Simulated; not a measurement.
# Mg (P6_3/mmc, 2 atoms in the cell): from the cell to its phonons

Task: relax Mg (P6_3/mmc, 2 atoms in the cell), then find its harmonic phonons.

Main program and level: unnamed code; DFT PBEsol, scalar-relativistic, plane waves, PAW; PAW set soft_1.

### 1. The structure

Symmetry: P6_3/mmc, No. 194, hexagonal system. Conventional cell: a = 3.209 Å, b = 3.209 Å, c = 5.210 Å, α = 90.00°, β = 90.00°, γ = 120.00°. Nearest to Mg lie 12 Mg at 3.20 to 3.21 Å.

### 2. Bringing the structure to rest

Harmonic phonons are second derivatives at a point where the forces vanish, and they are wanted at zero stress, so atoms and cell are relaxed first.

Input file input.yaml:

```yaml
crystal:
  lattice:
    - [3.2093, 0.0, 0.0]
    - [-1.60465, 2.7793353284, 0.0]
    - [0.0, 0.0, 5.2103]
  atoms:
    - { symbol: Mg, position: [0.3333333333, 0.6666666667, 0.25] }
    - { symbol: Mg, position: [0.6666666667, 0.3333333333, 0.75] }
kpoints:
  mp_grid: { grid: [18, 18, 10] }
hamiltonian:
  xc: pbesol
  pseudopotentials: { kind: paw, paw: { folder: soft_1 }, xc_functional: pbe }
scf:
  occupations: { method: gaussian, width: 0.1 }
output:
  forces: true
  stress: true
  eigenvalues: true
relax:
  adjacent_minimum: "off"
  f_tol: 0.005
  max_steps: 80
  cell: { stress_tol: 0.05 }
```

Started as:

```console
> dft run input.yaml --threads 8 --pin off --max-ram 15360MiB --backend cpu --events-out ev --progress --plain --runs-dir out
```

Numbers of over 12 decimals in the logs are rounded to 6 here.

The program printed:

```text
Engine: dft, aarch64-unknown-linux-gnu
Pseudopotentials: kind: paw
Pseudopotential: Mg, paw, valence charge 10, recommended cutoff 420 eV (normal), soft_1/Mg.paw
Functional definition: PBEsol
  exchange = pbesol_x
  correlation = pbesol_c
Crystal: 2 atoms, lattice volume = 46.474 Å³
Basis set: ecut = 420 eV, 941 PW (Γ), exchange–correlation on 48×48×72 points (8 copies of the dense FFT grid, shifted against one another)
Bands: 14, of which v1, the nominal top of the filled ones, is band 10 counted from 1 (9 counted from 0)
Symmetry: 24 space group operations
Space group: P63/mmc (ITA 194), of the structure as read, at distance tolerance 3.6e-5 Å
k-points: 222 of 3240
Non-local potential: Mg, projectors of the file, l = 0: 3, l = 1: 2, l = 2: 1
PAW form: soft (Blöchl's): semilocal exchange-correlation on the pseudo side does not see the compensation charge
PAW frozen core: Mg, regenerated for the run's functional, and the local potential with it (the file was generated under x = pbe(κ = 0.804, μ = 0.219515), c = pbe(β = 0.066725))
PAW one-centre angular grid: Mg, 110 points (default); XC on 64 Gauss nodes
Initial density: superposition of atomic densities (chi_scale 0.1, normalization cell)
Initial wavefunctions: pseudopotential atomic-orbital guess
Functional: x = pbesol(κ = 0.804, μ = 0.123457), c = pbesol(β = 0.046)
SCF iter   1: F=—  HF=-3824.130819 eV  |F-HF|=—  |Δ(HF+E_count)|=         —  Δρ=1.38e-2  dr2=1.19e-1  ethr=3.10e-3  ⟨swp⟩=5.1  Hψ=16072  notcnv=0
preconditioner: auto → none  [metal: Δε(μ)=0.012 eV  Ē_g=6.859 eV  σ=0.100 eV  W_gap=0.07  n_scr=8 (ndim 8)  ℏωp=10.9 eV  f_vac=0.000  D(μ)=0.90/eV (n_scr^D=2)  sad-step TF]
SCF iter   2: F=—  HF=-3824.119367 eV  |F-HF|=—  |Δ(HF+E_count)|=   1.15e-2  Δρ=9.68e-3  dr2=6.04e-2  ethr=5.94e-4  ⟨swp⟩=2.0  Hψ=5504  notcnv=0  defer=3
SCF iter   3: F=—  HF=-3824.101312 eV  |F-HF|=—  |Δ(HF+E_count)|=   1.81e-2  Δρ=1.63e-3  dr2=1.66e-3  ethr=3.02e-4  ⟨swp⟩=2.0  Hψ=3946  notcnv=0  defer=3
SCF iter   4: F=—  HF=-3824.100977 eV  |F-HF|=—  |Δ(HF+E_count)|=   3.35e-4  Δρ=1.20e-4  dr2=2.66e-6  ethr=8.30e-6  ⟨swp⟩=2.7  Hψ=5381  notcnv=0  defer=3
SCF iter   5: F=—  HF=-3824.100983 eV  |F-HF|=—  |Δ(HF+E_count)|=   5.37e-6  Δρ=1.37e-5  dr2=2.48e-8  ethr=5.00e-10  ⟨swp⟩=7.1  Hψ=15614  notcnv=0
SCF iter   6: F=-3824.100983 eV  HF=-3824.100983 eV  |F-HF|=1.42e-9  |Δ(HF+E_count)|=   2.34e-8  Δρ=2.27e-6  dr2=7.85e-10  ethr=1.24e-10  ⟨swp⟩=1.3  Hψ=9393  notcnv=0
SCF 1 converged in 6 iterations: F = -3824.100983 eV  dr2 = 7.85e-10
  greatest PAW one-centre occupation: 1.000 electrons in one spin orbital (limit 2), on the Mg atom at site 1 (counted from 0), in its partial waves of l = 0
relax step   1: F+E_penalty+E_count = -3824.10098276 eV  Δ(F+E_penalty+E_count) = +0.000e0 eV  max|allowed force component| = 3.701e-17 eV/Å  Δτ_max = 0.0000 Å  P = -1.130 GPa  Ω = 46.474 Å³  (6 SCF iters, dr2 threshold 1.00e-7 eV, accepted)
Crystal: 2 atoms, lattice volume = 45.294 Å³
Basis set: ecut = 420 eV, 881 PW (Γ), exchange–correlation on 48×48×72 points (8 copies of the dense FFT grid, shifted against one another)
Initial density: handed on by an earlier stage of this run
Initial wavefunctions: those handed on with the density
iter 1 solved again at ethr=1.53e-7 eV; its pass at ethr=3.10e-3 eV (dr2=3.05e-5 eV) is discarded
SCF iter   1: F=—  HF=-3824.106222 eV  |F-HF|=—  |Δ(HF+E_count)|=         —  Δρ=2.61e-4  dr2=2.88e-5  ethr=1.53e-7  ⟨swp⟩=2.8  Hψ=24679  notcnv=0
preconditioner: auto → none  [metal: Δε(μ)=0.022 eV  Ē_g=6.962 eV  σ=0.100 eV  W_gap=0.12  n_scr=8 (ndim 8)  ℏωp=11.0 eV  f_vac=0.000  D(μ)=0.87/eV (n_scr^D=2)]
SCF iter   2: F=—  HF=-3824.106189 eV  |F-HF|=—  |Δ(HF+E_count)|=   3.32e-5  Δρ=1.28e-4  dr2=6.47e-6  ethr=1.44e-7  ⟨swp⟩=1.0  Hψ=3108  notcnv=0
SCF iter   3: F=-3824.106180 eV  HF=-3824.106180 eV  |F-HF|=6.17e-9  |Δ(HF+E_count)|=   9.05e-6  Δρ=1.42e-6  dr2=6.53e-10  ethr=1.00e-9  ⟨swp⟩=4.7  Hψ=16243  notcnv=0
SCF 2 converged in 3 iterations: F = -3824.106180 eV  dr2 = 6.53e-10
relax step   2: F+E_penalty+E_count = -3824.10617993 eV  Δ(F+E_penalty+E_count) = -5.197e-3 eV  max|allowed force component| = 4.857e-17 eV/Å  Δτ_max = 0.0000 Å  P = -0.242 GPa  Ω = 45.294 Å³  energy of the carried Pulay correction = +3.845e-5 eV  (3 SCF iters, dr2 threshold 2.00e-7 eV, accepted)
Crystal: 2 atoms, lattice volume = 44.981 Å³
iter 1 solved again at ethr=1.12e-8 eV; its pass at ethr=3.10e-3 eV (dr2=2.24e-6 eV) is discarded
SCF iter   1: F=—  HF=-3824.106440 eV  |F-HF|=—  |Δ(HF+E_count)|=         —  Δρ=7.92e-5  dr2=2.84e-6  ethr=1.12e-8  ⟨swp⟩=3.1  Hψ=23597  notcnv=0
preconditioner: auto → none  [metal: Δε(μ)=0.017 eV  Ē_g=6.991 eV  σ=0.100 eV  W_gap=0.10  n_scr=8 (ndim 8)  ℏωp=11.1 eV  f_vac=0.000  D(μ)=0.86/eV (n_scr^D=2)]
SCF iter   2: F=—  HF=-3824.106431 eV  |F-HF|=—  |Δ(HF+E_count)|=   8.55e-6  Δρ=3.86e-5  dr2=6.25e-7  ethr=1.12e-8  ⟨swp⟩=1.0  Hψ=3108  notcnv=0
SCF iter   3: F=-3824.106431 eV  HF=-3824.106431 eV  |F-HF|=5.22e-10  |Δ(HF+E_count)|=   7.75e-7  Δρ=6.41e-7  dr2=1.56e-10  ethr=1.00e-9  ⟨swp⟩=5.1  Hψ=13593  notcnv=0
SCF 3 converged in 3 iterations: F = -3824.106431 eV  dr2 = 1.56e-10
relax step   3: F+E_penalty+E_count = -3824.10643071 eV  Δ(F+E_penalty+E_count) = -2.508e-4 eV  max|allowed force component| = 2.313e-18 eV/Å  Δτ_max = 0.0000 Å  P = +0.014 GPa  Ω = 44.981 Å³  energy of the carried Pulay correction = +4.890e-5 eV  (3 SCF iters, dr2 threshold 2.00e-7 eV, accepted)
Initial wavefunctions: pseudopotential atomic-orbital guess (no wavefunctions were taken with the density)
iter 1 solved again at ethr=1.55e-8 eV; its pass at ethr=3.10e-3 eV (dr2=3.10e-6 eV) is discarded
SCF iter   1: F=—  HF=-3824.106384 eV  |F-HF|=—  |Δ(HF+E_count)|=         —  Δρ=1.10e-5  dr2=8.75e-9  ethr=1.55e-8  ⟨swp⟩=3.5  Hψ=25998  notcnv=0
SCF iter   2: F=—  HF=-3824.106378 eV  |F-HF|=—  |Δ(HF+E_count)|=   6.01e-6  Δρ=4.39e-6  dr2=1.14e-9  ethr=4.37e-11  ⟨swp⟩=2.0  Hψ=5361  notcnv=0
SCF iter   3: F=—  HF=-3824.106378 eV  |F-HF|=—  |Δ(HF+E_count)|=   2.64e-9  Δρ=9.83e-7  dr2=6.17e-11  ethr=5.71e-12  ⟨swp⟩=2.0  Hψ=5208  notcnv=0
SCF iter   4: F=-3824.106378 eV  HF=-3824.106378 eV  |F-HF|=2.27e-12  |Δ(HF+E_count)|=  2.58e-10  Δρ=7.02e-8  dr2=7.29e-13  ethr=1.00e-12  ⟨swp⟩=6.4  Hψ=12724  notcnv=0
SCF 4 converged in 4 iterations: F = -3824.106378 eV  dr2 = 7.29e-13
relax step   4: F+E_penalty+E_count = -3824.10637839 eV  Δ(F+E_penalty+E_count) = +5.232e-5 eV  max|allowed force component| = 4.626e-18 eV/Å  Δτ_max = 0.0000 Å  P = +0.015 GPa  Ω = 44.981 Å³  stress off target by 2.42e-2 GPa  SCF on the basis re-selected at this cell (its energy is not comparable with the rows above)  (4 SCF iters)
basis re-selected at this cell: Δ(F+E_penalty+E_count) = +5.232e-5 eV, ΔP = +0.001 GPa vs the last step (what re-selecting the basis moved, of the pressure what is left beyond the Pulay correction that the steps carried, after the strain that the cell walked since its last selection, with what the two solves' SCF thresholds leave and, on support functions, any second-order correction that the steps lacked; it is no m [...]
SCF converged after 4 iterations
Free energy (F): -3824.106378 eV
Harris-Foulkes:  -3824.106378 eV  (|F-HF|=2.27e-12)
Internal energy: -3824.102094 eV  (E = F + TS)
E sigma→0 (E₀):  -3824.104236 eV
Entropy (-TS):   -0.004284 eV (-2.142 meV/atom)
Fermi energy:    5.720476 eV
--- Per-component energies (eV) ---
  E_band       = -709.621550
  E_kinetic    = 138.596018
  E_local      = -3411.694073  (includes V_loc(G=0)·N_el)
  E_nonlocal   = 391.942123
  E_hartree    = 1161.828310
  E_xc         = -51.504105
  E_vxc        = -66.746571  (∫ρ·V_xc dr)
  E_paw        = -580.049459  (= ΣΔE_a)
  E_vpaw       = -85.375366  (= ΣTr[D̂ρ^β])
  E_aug_tail   = -0.000291  (compensation charges beyond the density's cutoff)
  E_ewald      = -1473.338342
  E_core_change = 0.117725  (= ΣΔE_core)
  E_smearing   = -0.004284  (= −TS)
  E_closure    = -0.000000  (closes the sum)
  Σ components = -3824.106378   (vs F -3824.106378, Δ=0.00e0)
--- Forces (eV/Å), atoms counted from 1 ---
  atom   1  Mg     0.00000000     0.00000000     0.00000000
  atom   2  Mg    -0.00000000     0.00000000     0.00000000
  max |Σ_I F_I| component: 4.63e-18 eV/Å
--- Stress (GPa, compression-positive) ---
        0.024239      -0.000000       0.000000
       -0.000000       0.024239       0.000000
        0.000000       0.000000      -0.003914
  P = ⅓ Tr σ = 0.0149 GPa (0.149 kbar)
--- Band table (eV; the first three rows and the last of 222) ---
  k-point 0: bands = [... 6 lower, -36.8113, -36.8113, -1.2832, 4.0337, 4.5209, 16.7410, 16.7410, 16.8928]
  k-point 1: bands = [... 6 lower, -36.8114, -36.8114, -1.2260, 3.2177, 5.4350, 16.7856, 16.7856, 16.9304]
  k-point 2: bands = [... 6 lower, -36.8118, -36.8118, -1.0546, 2.2989, 6.6480, 15.6954, 16.9162, 16.9162]
  k-point 221: bands = [... 6 lower, -36.8190, -36.8190, 5.9222, 5.9222, 6.3871, 6.3871, 7.3216, 7.3216]
--- Relaxed structure (3 steps of the walk, 3 accepted, 1 SCFs on fresh bases) ---
  F+E_penalty+E_count = -3824.10637839 eV   max|allowed force component| = 4.626e-18 eV/Å   (the final SCF, on the basis selected at the relaxed cell)
  cell:  # Å, volume = 44.9807 Å³
    - [3.177683, 0.0, 0.0]
    - [-1.588841, 2.751954, 0.0]
    - [0.0, 0.0, 5.143683]
  atoms:
    - { symbol: Mg, position: [0.333333, 0.666667, 0.250000] }
    - { symbol: Mg, position: [0.666667, 0.333333, 0.75] }
```

Wall time 3.6 s (8 threads of Arm Neoverse V1, shared host); peak memory 0.45 GiB.

Step by step:

```
step  energy less that of the first step (eV)  largest force component (eV/Å)  pressure (GPa)  volume (Å³)
   1                                   0.0000                          0.0000           -1.13        46.47
   2                                  -0.0052                          0.0000           -0.24        45.29
   3                                  -0.0054                          0.0000            0.01        44.98
  4*                                  -0.0054                          0.0000            0.01        44.98
```

Relaxation steps marked * repeat the geometry before them on a plane-wave basis chosen anew for their cell, so energy and pressure can jump there.

The run keeps the 24 symmetry operations that it works with, so distortions that break them were not tested.

```csv
"conventional cell, symmetrised",before,after,change
a (Å),3.209,3.178,-1.0 %
b (Å),3.209,3.178,-1.0 %
c (Å),5.210,5.144,-1.3 %
volume (Å³/atom),23.24,22.49,-3.2 %
```

The relaxed structure:

```xyz
2
Lattice="3.1777 0.0000 0.0000 -1.5888 2.7520 0.0000 0.0000 0.0000 5.1437" Properties=species:S:1:pos:R:3 pbc="T T T"
Mg    0.0000    1.8346    1.2859
Mg    1.5888    0.9173    3.8578
```

This step gave:

```
pressure          : 0.01485 GPa
volume per atom   : 22.49 Å³
gap on the k-mesh : 0 eV
```

In this step the volume went from 23.24 to 22.49 Å³/atom.

### 3. Relaxing to small forces for the phonons

Phonons need a cell at rest on their own settings, so the relaxation is repeated with tight tolerances on forces and stress, using the mesh and the filling of the phonon run that follows.

input.yaml, the sections that differ from step 2:

```yaml
crystal:
  lattice:
    - [3.1776829491, 0.0, 0.0]
    - [-1.5888414745, 2.7519541591, 0.0]
    - [0.0, 0.0, 5.1436825348]
  atoms:
    - { symbol: Mg, position: [0.3333333333, 0.6666666667, 0.25] }
    - { symbol: Mg, position: [0.6666666667, 0.3333333333, 0.75] }
scf:
  occupations: { method: methfessel_paxton, width: 0.2 }
relax:
  adjacent_minimum: "off"
  f_tol: 0.001
  max_steps: 60
  cell: { stress_tol: 0.01 }
# kpoints, hamiltonian, output: as in step 2
```

The program printed:

```text
[...]
Crystal: 2 atoms, lattice volume = 44.981 Å³
Basis set: ecut = 420 eV, 881 PW (Γ), exchange–correlation on 48×48×72 points (8 copies of the dense FFT grid, shifted against one another)
Bands: 14, of which v1, the nominal top of the filled ones, is band 10 counted from 1 (9 counted from 0)
Symmetry: 24 space group operations
[...]
k-points: 222 of 3240
[...]
k-point 221: bands = [... 6 lower, -36.8211, -36.8211, 5.9172, 5.9172, 6.3840, 6.3840, 7.3146, 7.3146]
--- Relaxed structure (3 steps of the walk, 3 accepted, 1 SCFs on fresh bases) ---
[...]
cell:  # Å, volume = 44.9905 Å³
    - [3.179272, -2.8882008848077548e-11, 0]
    - [-1.589636, 2.753331, 0]
    - [0, 0, 5.139662]
  atoms:
    - { symbol: Mg, position: [0.333333, 0.666667, 0.25] }
    - { symbol: Mg, position: [0.666667, 0.333333, 0.75] }
[key lines of the parts left out:]
SCF converged after 4 iterations
Free energy (F): -3824.104363 eV
Fermi energy:    5.721238 eV
P = ⅓ Tr σ = 0.0035 GPa (0.035 kbar)
```

Run time: 3.6 s. Hardware: 8 threads; peak memory 0.45 GiB.

Little changed from the start: no atom moved by 0.005 Å and no cell edge by 0.1 %.

This step gave:

```yaml
pressure: 0.003512 GPa
volume_per_atom: 22.50 Å³
```

The forces vanish by symmetry and the pressure is 0.004 GPa, within the tolerances set. The cell now holds 22.50 Å³/atom.

### 4. Modes at Γ

The zone centre comes first: it holds the modes that light can see, as far as symmetry allows. No field response is asked, since the mesh shows no gap.

input.yaml, the sections that differ from step 3:

```yaml
crystal:
  lattice:
    - [3.1792723024, 0.0, 0.0]
    - [-1.5896361512, 2.7533305795, 0.0]
    - [0.0, 0.0, 5.1396623447]
  atoms:
    - { symbol: Mg, position: [0.3333333333, 0.6666666667, 0.25] }
    - { symbol: Mg, position: [0.6666666667, 0.3333333333, 0.75] }
output:
  eigenvalues: true
phonons:
  method: dfpt
# kpoints, hamiltonian, scf: as in step 3
# relax: removed
```

The program printed:

```text
zone centre: on kpoints.mp_grid the ground state, and the responses unless they are solved on pairs of k-points, stand on 546 of the mesh's 3240 k-points, reduced under 4 symmetry operations, with k and −k counted as one. Each operation leaves every solved displacement unchanged or reverses it
[...]
Crystal: 2 atoms, lattice volume = 44.990 Å³
Basis set: ecut = 420 eV, 881 PW (Γ), exchange–correlation on 48×48×72 points (8 copies of the dense FFT grid, shifted against one another)
Bands: 14, of which v1, the nominal top of the filled ones, is band 10 counted from 1 (9 counted from 0)
Symmetry: 24 space group operations
k-points: 546 of 3240 (irreducible under 4 space group operations, time reversal used)
[...]
SCF iter   1: F=—  HF=-3824.134781 eV  |F-HF|=—  |Δ(HF+E_count)|=         —  Δρ=1.40e-2  dr2=1.17e-1  ethr=3.10e-3  ⟨swp⟩=5.0  Hψ=37786  notcnv=0
[...]
SCF iter   7: F=-3824.104363 eV  HF=-3824.104363 eV  |F-HF|=1.82e-12  |Δ(HF+E_count)|=   1.75e-9  S|Δr|=    0.00e0  Δρ=8.81e-8  dr2=1.70e-12  ethr=1.00e-12  ⟨swp⟩=4.5  Hψ=38680  notcnv=0
SCF 1 converged in 7 iterations: F = -3824.104363 eV  dr2 = 1.70e-12
[...]
DFPT response loops at Γ: preconditioner auto → Kerker (q_TF=auto, 2.383 Å⁻¹) (partly filled bands, converged f_vac=0.000); β = 1.00, the filter's whole step (`scf.mixing.beta` (0.50) is not read by the response loops under this deck's `scf.mixing.preconditioner`; to damp them name `kerker` or `kerker_dos`, under which they read `scf.mixing.beta`, and type it under 1.00, their step now; both keys bind the ground state too); Broyden in place of MSR1
SCF converged after 7 iterations
[...]
Free energy (F): -3824.104363 eV
[...]
Internal energy: -3824.103365 eV  (E = F + TS)
E sigma→0 (E₀):  -3824.104113 eV
Entropy (-TS):   -0.000998 eV (-0.499 meV/atom)
Fermi energy:    5.721237 eV
[...]
--- Band table (eV; the first three rows and the last of 546) ---
  k-point 0: bands = [... 6 lower, -36.8136, -36.8136, -1.2841, 4.0391, 4.5310, 16.7243, 16.7243, 16.8725]
  k-point 1: bands = [... 6 lower, -36.8137, -36.8137, -1.2268, 3.2234, 5.4449, 16.7690, 16.7690, 16.9102]
  k-point 2: bands = [... 6 lower, -36.8141, -36.8141, -1.0551, 2.3035, 6.6595, 15.7163, 16.8999, 16.8999]
  k-point 545: bands = [... 6 lower, -36.8213, -36.8213, 3.7417, 3.7417, 7.8227, 7.8227, 9.1702, 9.1702]
--- Phonons (Γ-DFPT): 2 representative perturbations + reference, on 546 of 3240 k-points (Σ response iterations 6) ---
  k mesh reduced under 4 symmetry operations, with k and −k counted as one. Each operation leaves every solved displacement unchanged or reverses it
  ASR residual: 7.639e-5 → 0.000e0 eV/Å²; symmetrization residual: 3.482e-13 eV/Å²
  ASR residual per site (eV/Å²): 7.64e-5 7.64e-5
  Γ frequencies (cm⁻¹): 0.00 0.00 0.00 128.33 128.33 254.74
  non-analytic LO–TO correction: not included (Born effective charges unavailable; polar crystals: no LO–TO splitting at Γ)
```

The job ended after 10 s (8 threads; peak memory 1 GiB).

This step gave:

```yaml
sum_rule_residual_before_enforcement: 7.64e-5 eV/Å²
point_group: 6/mmm
highest_optical_mode_at_the_zone_centre_no_lo_to_term: 254.7 cm⁻¹
lowest_optical_zone_centre_mode: 128.3 cm⁻¹
```

Patterns of degenerate modes are one choice out of their space. Modes at Γ:

| mode | frequency (cm⁻¹) | symmetry |
| --- | --- | --- |
| 1 | 0.0 | acoustic |
| 2 | 0.0 | acoustic |
| 3 | 0.0 | acoustic |
| 4 | 128.3 | E2g |
| 5 | 128.3 | E2g |
| 6 | 254.7 | B1g |

Displacements in mode 4 (128.3 cm⁻¹), the largest set to 1:
```
Mg1  0.00  1.00  0.00
Mg2  0.00 -1.00  0.00
```

Displacements in mode 6 (254.7 cm⁻¹), the largest set to 1:
```
Mg1  0.00  0.00  1.00
Mg2  0.00  0.00 -1.00
```

Before it was imposed, the acoustic sum rule was missed by 7.6e-5 eV/Å². Small misses are needed for a sound result but don't prove that mesh and cutoff are converged. The lowest optical mode is real, 128 cm⁻¹.

(Part 1 of 2 ends here.)

[Logs are printed without paths, hosts, clocks, repeated set-up lines and the standing remarks that a program may print on its own settings, such as how far it seeks lower states.]

[Hosts, paths, dates, database ids (printed as entryN), source tags and the programs' standing remarks are cut or masked in the printed files.]
